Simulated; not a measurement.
## InP (F-43m): heat capacity C_V against temperature, fitted and tested on a withheld row

The database entry behind the starting cell differs from later determinations by our own check (0.1 to 0.3 % short, probably kX units), so it need not match the best structure at ambient conditions.

System: InP (F-43m), 1 In and 1 P in the cell. Cell as run: a = 4.214, b = 4.214, c = 4.214 Å, angles 60.0, 60.0, 60.0°, 2 atoms. From the study “InP (F-43m): phonons and vibrational spectra”.

Method: DFT PBE, scalar-relativistic, plane waves, PAW; PAW set soft_1. Settings shared by all rows: cutoff 420 eV, 20×20×20 k-mesh, 2×2×2 q-mesh, fixed occupations, PAW set soft 1. The program's warnings: phonon interpolation lacks quadrupole term. Without the field, the optical modes at Γ form one degenerate level at 284 cm⁻¹. With the macroscopic field of the longitudinal modes the top of the zone-centre spectrum lies at 320 cm⁻¹, against 284 cm⁻¹ without it. The q mesh stands for a supercell only 8.4 Å across, so branches between the solved wavevectors are rough. These are harmonic frequencies at zero temperature: anharmonic shifts, linewidths and thermal expansion are left out.

Harmonic thermodynamic functions per atom, from the density of states. Interpolated from a 2×2×2 q mesh, rough between the solved points.

Results; the value marked ? is withheld:

| temperature (K) | heat capacity C_V (J/mol-atom/K) |
| --- | --- |
| 0 | 0.00 |
| 50 | 7.59 |
| 100 | 13.88 |
| 200 | 20.56 |
| 300 | 22.78 |
| 400 | 23.68 |
| 500 | 24.12 |
| 600 | 24.36 |
| 700 | 24.51 |
| 800 | 24.61 |
| 900 | 24.68 |
| 1000 | ? |

Choose a law, fit it, and give the withheld heat capacity C_V (temperature = 1000 K).

**Law.** At high temperature the harmonic heat capacity approaches 3R as C_V = 3R (1 − Θ²/20T² + b/T⁴), a parabola in 1/T², with Θ the second-moment Debye temperature. Only rows above 0.85 × 3R are used. In symbols, C_V = c0 + c1 w + c2 w², w = 10⁴/T², with heat capacity C_V in J/mol-atom/K.

**Fit.** Least squares on 7 rows gives c0 = 24.934, c1 = -20.9624 and c2 = 14.2038.

| temperature (K) | w | computed | fit | computed − fit |
| --- | --- | --- | --- | --- |
| 300 | 0.11111 | 22.78 | 22.780 | 0.000 |
| 400 | 0.0625 | 23.68 | 23.679 | 0.001 |
| 500 | 0.04 | 24.12 | 24.118 | 0.002 |
| 600 | 0.027778 | 24.36 | 24.363 | -0.003 |
| 700 | 0.020408 | 24.51 | 24.512 | -0.002 |
| 800 | 0.015625 | 24.61 | 24.610 | 0.000 |
| 900 | 0.012346 | 24.68 | 24.677 | 0.003 |

The intercept, 24.93, stands against 3R = 24.94 J/(mol K). From the linear term, Θ = √(−20 × 10⁴ c1 / c0) = 410 K.

**Prediction.** At temperature = 1000 K, w = 0.01, so the law predicts 24.726 J/mol-atom/K. The computed value is 24.73 J/mol-atom/K, within one unit of its last digit of the prediction. The row lies beyond the fitted rows, so this is an extrapolation. The miss is of the size of the rounding of the printed values.

Cost of the run (DFPT phonons, PBE, InP, 2 atoms, k-mesh 20×20×20, cutoff 420 eV, q-mesh 2×2×2): 1.8 min of wall time on 4 threads of Intel Xeon Platinum 8488C (Sapphire Rapids), shared host.

[Hosts, paths, dates, database ids (printed as entryN), source tags and the programs' standing remarks are cut or masked in the printed files.]
